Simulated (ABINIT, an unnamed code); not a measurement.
# Iridium (Fm-3m): phonons and their coupling to the electrons

Wanted: the coupling constant λ of Iridium (Fm-3m) at ambient pressure.

Main program and level: ABINIT 10.8.3; DFT PBE, scalar-relativistic, plane waves, PseudoDojo norm-conserving pseudopotentials.

The database entry behind the starting cell differs from later determinations by our own check (0.1 to 0.3 % short, probably kX units), so it need not match the best structure at ambient conditions.

### 1. Starting point

It takes space group Fm-3m (No. 225, cubic). The conventional cell has a = 3.831 Å, b = 3.831 Å, c = 3.831 Å, α = 90.00°, β = 90.00°, γ = 90.00°. Ir has 12 Ir at 2.71 Å nearest.

### 2. A first look

A first run with smearing and empty bands tells whether the crystal has a gap, which decides between fixed occupations and smearing later on.

The input, probe.abi:

```
# ground state
tolvrs 1.0d-08
prtden 1
prtwf 1

# basis, mesh and filling
ecut 30.0
ngkpt 8 8 8
nshiftk 1
shiftk 0.0 0.0 0.0
istwfk *1
occopt 7
tsmear 0.005
nband 15
nstep 100
diemac 9.0
prtebands 0
prtgsr 0

# cell and atoms
acell 3*1.0 Angstrom
rprim 
    0.0 1.9156 1.9156
    1.9156 0.0 1.9156
    1.9156 1.9156 0.0
ntypat 1
znucl 77
natom 1
typat 1
xred 
    0.0 0.0 0.0
pp_dirpath "./pseudo"
pseudos "Ir.upf"
```

The run is started by

```console
> OMP_NUM_THREADS=1 mpirun -n 16 abinit probe.abi > probe.log
```

Numbers of over 12 decimals in the logs are rounded to 6 here.

probe.abo, the main output file:

```text
[banners, grids, parts of the stress and lines that vanish by symmetry left out]
- input  file    -> probe.abi
- output file    -> probe.abo
- root for input  files -> probei
[...]
Symmetries : space group Fm -3 m (#225); Bravais cF (face-center cubic)
[...]
mpw =         755          nfft =       19683          nkpt =          29
[...]
== DATASET  1 ==================================================================
[...]
-    --> not optimal distribution: autoparal keyword recommended in input file <--
[...]
cutoff_energies: {ecut:  30.0, pawecutdg:  -1.0, }
[...]
ETOT  1  -115.10969531605    -1.151E+02 3.332E+00 1.213E+01
 ETOT  2  -115.15420027576    -4.450E-02 1.130E-01 6.950E+00
 ETOT  3  -115.15637520140    -2.175E-03 1.612E-02 2.077E-02
 ETOT  4  -115.15638250803    -7.307E-06 4.867E-03 7.334E-04
 ETOT  5  -115.15638273162    -2.236E-07 5.099E-03 4.380E-07
 ETOT  6  -115.15638273173    -1.121E-10 1.615E-03 4.411E-08
 ETOT  7  -115.15638273174    -1.124E-11 2.816E-03 9.268E-11
 At SCF step    7       vres2   =  9.27E-11 < tolvrs=  1.00E-08 =>converged.
[...]
sigma(1 1)= -3.88849937E-04  sigma(3 2)=  0.00000000E+00
  sigma(2 2)= -3.88849937E-04  sigma(3 1)=  0.00000000E+00
  sigma(3 3)= -3.88849937E-04  sigma(2 1)=  0.00000000E+00
[...]
convergence: {deltae: -1.124E-11, res2:  9.268E-11, residm:  2.816E-03, diffor: null, }
etotal    :  -1.15156383E+02
[...]
sigma(1 1)= -3.88849937E-04  sigma(3 2)=  0.00000000E+00
  sigma(2 2)= -3.88849937E-04  sigma(3 1)=  0.00000000E+00
  sigma(3 3)= -3.88849937E-04  sigma(2 1)=  0.00000000E+00
[...]
- sigma(1 1)= -1.14403601E+01  sigma(3 2)=  0.00000000E+00
- sigma(2 2)= -1.14403601E+01  sigma(3 1)=  0.00000000E+00
- sigma(3 3)= -1.14403601E+01  sigma(2 1)=  0.00000000E+00
[...]
fcart     -0.0000000000E+00 -0.0000000000E+00 -0.0000000000E+00
           strten     -3.8884993730E-04 -3.8884993730E-04 -3.8884993730E-04
================================================================================

[key lines of the parts left out:]
pressure_GPa:   1.1440E+01
```

It took 2.7 s on 16 MPI ranks of Arm Neoverse V1, shared host; 40 s of CPU time.

Read from the output:

| Property | Result |
| --- | --- |
| volume per atom | 14.06 Å³ |
| pressure | 11.44 GPa |
| gap on the k-mesh | 0 eV |

No gap opens on this mesh, so smearing is kept; the printed pressure holds the stress of the finite basis too.

### 3. Relaxing the cell and atoms

The harmonic expansion needs vanishing forces, and a free crystal bears no stress, so cell and atoms are brought to rest. Stress is more sensitive to the basis than forces are: the last 3 Ha under the cutoff are smoothed with ecutsm, and the cutoff is raised above that of the later runs.

The input, relax.abi:

```
# relaxation
ionmov 2
optcell 2
dilatmx 1.08
ntime 40
tolmxf 1.0d-05
tolvrs 1.0d-14
prtwf 0
prtden 0
chksymtnons 0

# basis, mesh and filling
ecut 38.0
ecutsm 3.0
ngkpt 12 12 12
nshiftk 1
shiftk 0.0 0.0 0.0
istwfk *1
occopt 7
tsmear 0.01
nband 15
nstep 100
diemac 1000000.0
prtebands 0
prtgsr 0

# cell and atoms
acell 3*1.0 Angstrom
rprim 
    0.0 1.9156 1.9156
    1.9156 0.0 1.9156
    1.9156 1.9156 0.0
ntypat 1
znucl 77
natom 1
typat 1
xred 
    0.0 0.0 0.0
pp_dirpath "./pseudo"
pseudos "Ir.upf"
```

The run is started by

```console
> OMP_NUM_THREADS=1 mpirun -n 16 abinit relax.abi > relax.log
```

relax.abo, the main output file:

```text
[banners, grids, parts of the stress and lines that vanish by symmetry left out]
- input  file    -> relax.abi
- output file    -> relax.abo
- root for input  files -> relaxi
[...]
Symmetries : space group Fm -3 m (#225); Bravais cF (face-center cubic)
[...]
mpw =        1363          nfft =       32768          nkpt =          72
[...]
== DATASET  1 ==================================================================
[...]
cutoff_energies: {ecut:  38.0, pawecutdg:  -1.0, }
[...]
ETOT  1  -115.10019840823    -1.151E+02 8.257E+00 2.227E+01
 ETOT  2  -115.15794722114    -5.775E-02 2.634E-01 1.205E+01
 ETOT  3  -115.16021889508    -2.272E-03 6.983E-02 6.476E-02
 ETOT  4  -115.16023188479    -1.299E-05 1.202E-02 1.724E-03
 ETOT  5  -115.16023220482    -3.200E-07 5.877E-03 3.670E-06
[...]
At SCF step    9       vres2   =  8.15E-16 < tolvrs=  1.00E-14 =>converged.
[...]
sigma(1 1)= -3.60295792E-04  sigma(3 2)=  0.00000000E+00
  sigma(2 2)= -3.60295792E-04  sigma(3 1)=  0.00000000E+00
  sigma(3 3)= -3.60295792E-04  sigma(2 1)=  0.00000000E+00
[...]
convergence: {deltae:  3.780E-12, res2:  8.150E-16, residm:  3.475E-04, diffor: null, }
etotal    :  -1.15160232E+02
[...]
ETOT  1  -115.15206425104    -1.152E+02 9.802E-04 4.712E+01
[...]
At SCF step    8       vres2   =  9.20E-15 < tolvrs=  1.00E-14 =>converged.
[...]
sigma(1 1)=  4.67663783E-05  sigma(3 2)=  0.00000000E+00
  sigma(2 2)=  4.67663783E-05  sigma(3 1)=  0.00000000E+00
  sigma(3 3)=  4.67663783E-05  sigma(2 1)=  0.00000000E+00
[...]
convergence: {deltae:  2.842E-14, res2:  9.202E-15, residm:  5.579E-05, diffor: null, }
etotal    :  -1.15160699E+02
[...]
ETOT  1  -115.16058777634    -1.152E+02 1.200E-04 6.521E-01
[...]
At SCF step    8       vres2   =  1.54E-16 < tolvrs=  1.00E-14 =>converged.
[...]
sigma(1 1)=  2.25186654E-06  sigma(3 2)=  0.00000000E+00
  sigma(2 2)=  2.25186654E-06  sigma(3 1)=  0.00000000E+00
  sigma(3 3)=  2.25186654E-06  sigma(2 1)=  0.00000000E+00
[...]
convergence: {deltae: -2.501E-12, res2:  1.542E-16, residm:  1.002E-05, diffor: null, }
etotal    :  -1.15160708E+02
[...]
ETOT  1  -115.16070807903    -1.152E+02 8.562E-05 1.658E-03
[...]
ETOT  6  -115.16070838568     6.111E-13 1.302E-05 5.476E-14
 ETOT  7  -115.16070838568     1.023E-12 3.993E-06 6.827E-17
 At SCF step    7       vres2   =  6.83E-17 < tolvrs=  1.00E-14 =>converged.
[...]
sigma(1 1)= -1.56054632E-08  sigma(3 2)=  0.00000000E+00
  sigma(2 2)= -1.56054632E-08  sigma(3 1)=  0.00000000E+00
  sigma(3 3)= -1.56054632E-08  sigma(2 1)=  0.00000000E+00
[...]
convergence: {deltae:  1.023E-12, res2:  6.827E-17, residm:  3.993E-06, diffor: null, }
etotal    :  -1.15160708E+02
[...]
At Broyd/MD step   4, gradients are converged :
[...]
sigma(1 1)= -1.56054632E-08  sigma(3 2)=  0.00000000E+00
  sigma(2 2)= -1.56054632E-08  sigma(3 1)=  0.00000000E+00
  sigma(3 3)= -1.56054632E-08  sigma(2 1)=  0.00000000E+00
[...]
- sigma(1 1)= -4.59128579E-04  sigma(3 2)=  0.00000000E+00
- sigma(2 2)= -4.59128580E-04  sigma(3 1)=  0.00000000E+00
- sigma(3 3)= -4.59128579E-04  sigma(2 1)=  0.00000000E+00
[...]
fcart     -0.0000000000E+00 -0.0000000000E+00 -0.0000000000E+00
           strten     -1.5605463213E-08 -1.5605463248E-08 -1.5605463227E-08
================================================================================

[key lines of the parts left out:]
pressure_GPa:   4.5913E-04
Total energy (etotal) [Ha]= -1.15160708385678E+02
```

The job ended after 12 s (16 MPI ranks; 3.2 min of CPU time).

Step by step:

| step | energy less that of the first step (eV) | largest force (eV/Å) | volume (Å³) |
| --- | --- | --- | --- |
| 1 | 0.0000 | 0.0000 | 14.06 |
| 2 | -0.0127 | 0.0000 | 14.52 |
| 3 | -0.0130 | 0.0000 | 14.46 |
| 4 | -0.0130 | 0.0000 | 14.46 |

| conventional cell, symmetrised | before | after | change |
| --- | --- | --- | --- |
| a (Å) | 3.831 | 3.867 | +0.9 % |
| b (Å) | 3.831 | 3.867 | +0.9 % |
| c (Å) | 3.831 | 3.867 | +0.9 % |
| volume (Å³/atom) | 14.06 | 14.46 | +2.9 % |

The relaxed structure:

```cif
data_structure
_symmetry_space_group_name_H-M 'P 1'
_symmetry_Int_Tables_number 1
_cell_length_a 2.7347
_cell_length_b 2.7347
_cell_length_c 2.7347
_cell_angle_alpha 60.000
_cell_angle_beta 60.000
_cell_angle_gamma 60.000
_cell_volume 14.46
loop_
_atom_site_label
_atom_site_type_symbol
_atom_site_fract_x
_atom_site_fract_y
_atom_site_fract_z
_atom_site_occupancy
Ir1 Ir 0.00000 0.00000 0.00000 1
```

Numbers from this step:

* volume per atom: 14.46 Å³
* pressure: 4.59e-4 GPa

The volume changes by +2.9 % in this run and stands +2.9 % from the first cell.

### 4. Self-consistent run for the response

The response is built on these wavefunctions, so the potential is converged far more tightly than an energy would need. Smearing stays on, as the first look found no gap above 0.3 eV.

The input, gs.abi:

```
# ground state
tolvrs 1.0d-16
prtden 1
prtwf 1

# basis, mesh and filling
ecut 30.0
ngkpt 12 12 12
nshiftk 1
shiftk 0.0 0.0 0.0
istwfk *1
occopt 7
tsmear 0.01
nband 15
nstep 100
diemac 1000000.0
prtebands 0
prtgsr 0

# cell and atoms
acell 3*1.0 Angstrom
rprim 
    0.0 1.933734599 1.933734599
    1.933734599 0.0 1.933734599
    1.933734599 1.933734599 0.0
ntypat 1
znucl 77
natom 1
typat 1
xred 
    0.0 0.0 0.0
pp_dirpath "./pseudo"
pseudos "Ir.upf"
```

The run is started by

```console
> OMP_NUM_THREADS=1 mpirun -n 16 abinit gs.abi > gs.log
```

gs.abo, the main output file:

```text
[banners, grids, parts of the stress and lines that vanish by symmetry left out]
- input  file    -> gs.abi
- output file    -> gs.abo
- root for input  files -> gsi
[...]
Symmetries : space group Fm -3 m (#225); Bravais cF (face-center cubic)
[...]
mpw =         779          nfft =       19683          nkpt =          72
[...]
== DATASET  1 ==================================================================
[...]
cutoff_energies: {ecut:  30.0, pawecutdg:  -1.0, }
[...]
ETOT  1  -115.11459845020    -1.151E+02 4.260E+00 1.359E+01
 ETOT  2  -115.15801255573    -4.341E-02 4.479E-01 7.634E+00
 ETOT  3  -115.16046400560    -2.451E-03 1.398E-02 3.951E-02
 ETOT  4  -115.16047766156    -1.366E-05 9.562E-03 1.012E-03
 ETOT  5  -115.16047797845    -3.169E-07 3.544E-03 6.952E-07
[...]
ETOT  9  -115.16047797861    -6.821E-13 1.765E-04 4.058E-15
 ETOT 10  -115.16047797861    -1.066E-12 1.152E-04 1.850E-18
 At SCF step   10       vres2   =  1.85E-18 < tolvrs=  1.00E-16 =>converged.
[...]
sigma(1 1)=  2.95489304E-05  sigma(3 2)=  0.00000000E+00
  sigma(2 2)=  2.95489304E-05  sigma(3 1)=  0.00000000E+00
  sigma(3 3)=  2.95489304E-05  sigma(2 1)=  0.00000000E+00
[...]
convergence: {deltae: -1.066E-12, res2:  1.850E-18, residm:  1.152E-04, diffor: null, }
etotal    :  -1.15160478E+02
[...]
sigma(1 1)=  2.95489304E-05  sigma(3 2)=  0.00000000E+00
  sigma(2 2)=  2.95489304E-05  sigma(3 1)=  0.00000000E+00
  sigma(3 3)=  2.95489304E-05  sigma(2 1)=  0.00000000E+00
[...]
- sigma(1 1)=  8.69359548E-01  sigma(3 2)=  0.00000000E+00
- sigma(2 2)=  8.69359548E-01  sigma(3 1)=  0.00000000E+00
- sigma(3 3)=  8.69359548E-01  sigma(2 1)=  0.00000000E+00
[...]
fcart     -0.0000000000E+00 -0.0000000000E+00 -0.0000000000E+00
           strten      2.9548930444E-05  2.9548930444E-05  2.9548930444E-05
================================================================================

[key lines of the parts left out:]
pressure_GPa:  -8.6936E-01
```

The job ended after 4.7 s (16 MPI ranks; 72 s of CPU time).

This step gave:

```yaml
pressure: -0.8694 GPa
```

The cell stands at -0.87 GPa: the relaxation ran with a smoothed and higher cutoff, and the difference is a stress of the finite basis.

(Continued in part 2 of 6.)

[Host names and launcher messages were left out of these logs when they were recorded.]

[Logs are printed without paths, hosts, clocks, repeated set-up lines and the standing remarks that a program may print on its own settings, such as how far it seeks lower states.]

[Hosts, paths, dates, database ids (printed as entryN), source tags and the programs' standing remarks are cut or masked in the printed files.]
